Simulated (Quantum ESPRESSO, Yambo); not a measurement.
An input for Quantum ESPRESSO 7.5 (InP (P6_3mc)):

```
&control
  calculation = 'nscf'
  prefix = 'x'
  outdir = 'o'
  pseudo_dir = 'pseudo'
/
&system
  ibrav = 0
  nat = 4
  ntyp = 2
  ecutwfc = 80.0
  nbnd = 50
  force_symmorphic = .true.
/
&electrons
  conv_thr = 1e-9
  electron_maxstep = 80
  diago_full_acc = .true.
  diago_thr_init = 5e-6
/
ATOMIC_SPECIES
  In 114.82 In.upf
  P 30.974 P.upf
CELL_PARAMETERS angstrom
  4.1681106533 -0.0000000000 0.0000000000
  -2.0840553266 3.6096897115 0.0000000000
  0.0000000000 0.0000000000 6.8399900700
ATOMIC_POSITIONS crystal
  In 0.6666666667 0.3333333333 0.5001962500
  In 0.3333333333 0.6666666667 0.0001962500
  P 0.6666666667 0.3333333333 0.8748047500
  P 0.3333333333 0.6666666667 0.3748047500
K_POINTS automatic
  9 9 6 0 0 0
```

```sh
OMP_NUM_THREADS=1 mpirun -n 4 pw.x -nk 4 -in pw.in > pw.out
```

Q: Estimate wall time and host memory on 4 MPI ranks of Arm Neoverse V1, shared host.

It took 41 s; on shared hardware allow 21 s to 83 s. Peak host memory was 0.4 GiB.

[Paths, hosts, dates, memory and timing lines, banners, echoed tables and standing remarks are left out of the program output.]

[Logs are printed without paths, hosts, clocks, repeated set-up lines and the standing remarks that a program may print on its own settings, such as how far it seeks lower states.]

[Runs of the session that timed out or met a known fault of the program may be left out.]

[Hosts, paths, dates, database ids (printed as entryN), source tags and the programs' standing remarks are cut or masked in the printed files.]
